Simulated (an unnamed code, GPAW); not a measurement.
# How Mn2ZnAsP (model structure) absorbs and reflects light, part 3 of 3

Aim: the dielectric function of Mn2ZnAsP (model structure), and the optical constants that follow from it. The cell was made here by substitution or stacking, whether or not such a phase is known. It was built so: 1 of the 2 As atoms of the cell replaced by P in the P-3m1 structure of Mn2ZnAs2. The cell is first relaxed with the unnamed code.

GPAW 26.7.0; DFT, LDA, plane-wave PAW (GPAW data sets), scalar-relativistic, RPA, optical limit.

So far. Step 3 (Ground state): There are states at the Fermi level within the smearing, so the occupations stay smeared and the carriers get a Drude term.

**5. Dielectric function, RPA**

Local fields let the induced charge screen the field inside the cell, which as a rule lowers ε, most along directions where the density is uneven.

This step: DFT, LDA, plane-wave PAW (GPAW data sets), scalar-relativistic, RPA, optical limit (GPAW 26.7.0).

df.py

```python
from gpaw.response.df import DielectricFunction

df = DielectricFunction('full.gpw', frequencies={'type': 'nonlinear', 'domega0': 0.03, 'omega2': 8},
                        ecut=50,
                        eta=0.15,
                        nbands=50,
                        rate=0.1,
                        txt='df.txt')
for direction in ['x', 'z']:
    df.get_dielectric_function(xc='RPA', direction=direction, filename=f'df_{direction}.csv')
```

The run is started by

```bash
$ OMP_NUM_THREADS=1 python df.py
```

Numbers of over 12 decimals in the logs are rounded to 6 here.

Output:

```text
Using integrator: PointIntegrator
NonLinearFrequencyDescriptor(from 0.000 to 100.485 eV, 541 points)
Nonperiodic BCs:  [False False False]
Using integrator: PointIntegrator
NonLinearFrequencyDescriptor(from 0.000 to 100.485 eV, 541 points)
Nonperiodic BCs:  [False False False]
Using integrator: PointIntegrator

Calculating chi0 body with:
    Ground state adapter containing:
    Number of spins: 2
    Number of kpoints: 864
    Number of irreducible kpoints: 242
    Number of completely occupied states: 23
    Number of partially occupied states: 29

    Linear response parametrization:
    q_c: [0.0, 0.0, 0.0]
    Number of frequency points: 541
    Planewave cutoff: 50.0
    Number of bands: 50
    Number of planewaves: 55
    Broadening (eta): 0.15

Integrating chi0 body.

Symmetries of q_c:
    Direct symmetries (Uq -> q): 2
    Indirect symmetries (TUq -> q): 2
In total 4 allowed symmetries.

242 groups of equivalent kpoints. 71.990741% reduction.

Integral kind: spectral function

Calculating chi0 optical extensions with:
    Ground state adapter containing:
    Number of spins: 2
    Number of kpoints: 864
    Number of irreducible kpoints: 242
    Number of completely occupied states: 23
    Number of partially occupied states: 29

    Linear response parametrization:
    Number of frequency points: 541
    Planewave cutoff: 50.0
    Number of bands: 50
    Number of planewaves: 55
    Broadening (eta): 0.15
Integrating chi0 head and wings.

Symmetries of q_c:
    Direct symmetries (Uq -> q): 2
    Indirect symmetries (TUq -> q): 2
In total 4 allowed symmetries.

242 groups of equivalent kpoints. 71.990741% reduction.

Integral kind: spectral function wings

Calculating drude chi0 with:
    Number of frequency points:541
    Plasma frequency decay rate: 0.1 eV

    Ground state adapter containing:
    Number of spins: 2
    Number of kpoints: 864
    Number of irreducible kpoints: 242
    Number of completely occupied states: 23
    Number of partially occupied states: 29

Symmetries of q_c:
    Direct symmetries (Uq -> q): 2
    Indirect symmetries (TUq -> q): 2
In total 4 allowed symmetries.

242 groups of equivalent kpoints. 71.990741% reduction.

Integral kind: intraband
Plasma frequency:
[[3.48-0.j 0.  +0.j 0.  +0.j]
 [0.  +0.j 3.48+0.j 0.01-0.j]
 [0.  +0.j 0.01-0.j 1.68-0.j]]
```

The Im ε has structure finer than the step of the table below, so its rows give means over 0.5 eV, whole bins alone (the curve runs from 0.305 to 15.0 eV). Peaks (eV: height): E ∥ z 1.52: 31.5.

Sum at mesh points, not converged in k. Table of Im ε by photon energy; means over each step:

```
photon energy (eV)  E ∥ x  E ∥ z
               1.0   34.1   24.9
               1.5   30.5   29.1
               2.0   23.0   17.8
               2.5   17.1   12.3
               3.0   13.3   12.9
               3.5   10.6   11.1
               4.0   8.88   9.59
               4.5   8.03   8.28
               5.0   7.83   8.08
               5.5   7.93   9.08
               6.0   7.42   8.95
               6.5   5.27   8.06
               7.0   4.12   6.60
               7.5   3.89   5.06
               8.0   4.92   4.96
               8.5   4.51   4.98
               9.0   4.18   4.46
               9.5   3.49   3.19
              10.0   3.07   2.38
              10.5   2.47   2.00
              11.0   2.16   1.69
              11.5   1.88   1.45
              12.0   1.71   1.31
              12.5   1.54   1.33
              13.0   1.43   1.32
              13.5   1.31   1.23
              14.0   1.15   1.07
              14.5   1.04  0.990
```

Values under 1 per cm are given as 1; sum at mesh points, not converged in k. Table of absorption coefficient by photon energy:

```
photon energy (eV)  E ∥ x (1/cm)  E ∥ z (1/cm)
             0.492         3.0e5         1.5e5
             1.010         3.7e5         2.5e5
             1.486         5.6e5         5.0e5
             1.985         6.9e5         6.0e5
             2.508         7.9e5         5.5e5
             3.018         8.7e5         7.2e5
             3.510         8.9e5         7.8e5
             3.980         9.4e5         8.5e5
             4.516         9.5e5         8.7e5
             4.981         1.0e6         9.0e5
             5.515         1.2e6         1.1e6
             6.021         1.4e6         1.3e6
             6.494         1.4e6         1.5e6
             6.985         1.3e6         1.6e6
             7.496         1.1e6         1.5e6
             8.026         1.4e6         1.5e6
             8.516         1.5e6         1.7e6
             9.023         1.6e6         1.8e6
             9.483         1.7e6         1.8e6
            10.026         1.7e6         1.7e6
            10.519         1.7e6         1.6e6
            11.029         1.6e6         1.6e6
            11.479         1.6e6         1.5e6
            12.023         1.6e6         1.4e6
            12.504         1.6e6         1.4e6
            13.000         1.5e6         1.4e6
            13.512         1.6e6         1.5e6
            14.040         1.5e6         1.4e6
            14.493         1.5e6         1.4e6
```

Sum at mesh points, not converged in k. Table of reflectivity at normal incidence by photon energy; read off at these points:

```
photon energy (eV)  E ∥ x (%)  E ∥ z (%)
              0.50       72.0       58.0
              1.00       58.5       52.2
              1.50       58.7       57.1
              1.63       58.8       58.1
              2.00       56.5       51.7
              2.50       54.0       41.5
              3.00       51.5       43.7
              3.50       46.8       41.4
              4.00       44.6       39.9
              4.50       39.9       36.6
              5.00       39.4       34.5
              5.50       40.5       38.3
              6.00       45.4       41.3
              6.28       47.8       42.9
              6.50       46.3       43.6
              7.00       40.1       46.7
              7.50       30.0       42.4
              8.00       33.8       39.8
              8.50       38.3       41.5
              9.00       39.5       47.6
              9.50       42.3       52.0
             10.00       43.6       52.5
             10.24       44.6       50.8
             10.50       43.8       48.9
             11.00       42.8       48.8
             11.50       41.9       46.0
             12.00       40.4       42.6
             12.50       40.1       35.6
             13.00       37.1       34.9
             13.50       38.7       35.7
             14.00       38.3       35.9
             14.50       37.0       33.3
```

Sum at mesh points, not converged in k. Table of Im ε, E ∥ x by photon energy; read off at these points:

```
photon energy (eV)  without local fields  with local fields
               0.5                  57.8               57.6
               1.0                  34.0               33.6
               1.5                  31.4               31.0
               2.0                  23.5               23.0
               2.5                  17.3               17.0
               3.0                  13.7               13.4
               3.5                  10.9               10.7
               4.0                  9.04               8.78
               4.5                  8.24               8.04
               5.0                  7.90               7.81
               5.5                  8.12               7.95
               6.0                  7.80               7.62
               6.5                  5.28               5.21
               7.0                  4.15               4.10
               7.5                  3.85               3.78
               8.0                  5.17               5.03
               8.5                  4.49               4.41
               9.0                  4.38               4.20
               9.5                  3.63               3.45
              10.0                  3.27               3.11
              10.5                  2.64               2.45
              11.0                  2.35               2.16
              11.5                  2.07               1.85
              12.0                  1.86               1.69
              12.5                  1.62               1.55
              13.0                  1.53               1.43
              13.5                  1.39               1.32
              14.0                  1.22               1.15
              14.5                  1.10               1.04
```

Sum at mesh points, not converged in k. The loss function −Im 1/ε at q → 0 by energy loss; read off at these points:

```
energy loss (eV)   E ∥ x   E ∥ z
            0.50  0.0167  0.0197
            1.00  0.0277  0.0253
            1.50  0.0317  0.0288
            2.00  0.0434  0.0577
            2.50  0.0577  0.0783
            3.00  0.0717  0.0698
            3.50  0.0914  0.0876
            4.00   0.110   0.104
            4.50   0.124   0.119
            5.00   0.128   0.119
            5.50   0.125   0.107
            6.00   0.120   0.111
            6.50   0.152   0.120
            7.00   0.207   0.130
            7.44   0.264   0.167
            7.50   0.261   0.172
            8.00   0.196   0.182
            8.50   0.204   0.174
            9.00   0.206   0.160
            9.50   0.221   0.171
           10.00   0.228   0.202
           10.50   0.266   0.257
           11.00   0.300   0.293
           11.50   0.345   0.363
           12.00   0.386   0.445
           12.50   0.417   0.537
           13.00   0.488   0.558
           13.50   0.499   0.574
           14.00   0.566   0.650
           14.50   0.649   0.759
```

Optical constants at common wavelengths, from n + ik = √ε:

```
wavelength (nm)   n x    k x  R (%) x   1/α x   n z    k z  R (%) z   1/α z
           1550  4.69  3.870     60.4   32 nm  4.96  2.555     52.8   48 nm
            800  4.09  3.715     58.8   17 nm  4.45  3.520     57.7   18 nm
            532  2.86  3.285     55.5   13 nm  2.70  2.372     44.1   18 nm
            405  2.29  2.829     51.4   11 nm  2.84  2.390     44.5   13 nm
            365  2.14  2.521     47.2   12 nm  2.54  2.193     41.4   13 nm
            308  1.90  2.284     44.2   11 nm  2.26  2.094     39.8   12 nm
            193  1.29  2.115     46.9  7.3 nm  1.84  2.224     43.4  6.9 nm
```

A polished face would reflect 51 % of daylight and look light grey (CIE x = 0.325, y = 0.337 under D65).

**6. What came out**

At this level (LDA, RPA) Mn2ZnAsP is a metal. The mesh is too coarse to trust the carriers' weight, the reflectivity or the colour to better than tens of per cent. The cell shrank by 22.5 % in volume. A polished face would reflect 51 % of daylight and look light grey (CIE x = 0.325, y = 0.337 under D65). The carriers' damping of 0.1 eV is typed, not computed; it shapes the response at the lowest energies. The magnetic state comes from one start and need not be the lowest. In this version of GPAW the matrix elements of the optical limit are incomplete, which can lower ε − 1 by up to a tenth where first-row anions or d states rule, and shift it by more in d metals. GPAW's carrier term has the form −ωp²/(ω + i·rate)², which damps like twice the rate and fails at low energy, so the curves leave the lowest energies out. The sum runs over mesh points 0.18 Å⁻¹ apart with no interpolation, so peaks are partly noise of the mesh, and the Drude plasma energy, a sum over the Fermi surface, isn't converged.

[Machine, clock and banner lines and Python warnings are left out of the logs.]

[Logs are printed without paths, hosts, clocks, repeated set-up lines and the standing remarks that a program may print on its own settings, such as how far it seeks lower states.]

[Hosts, paths, dates, database ids (printed as entryN), source tags and the programs' standing remarks are cut or masked in the printed files.]
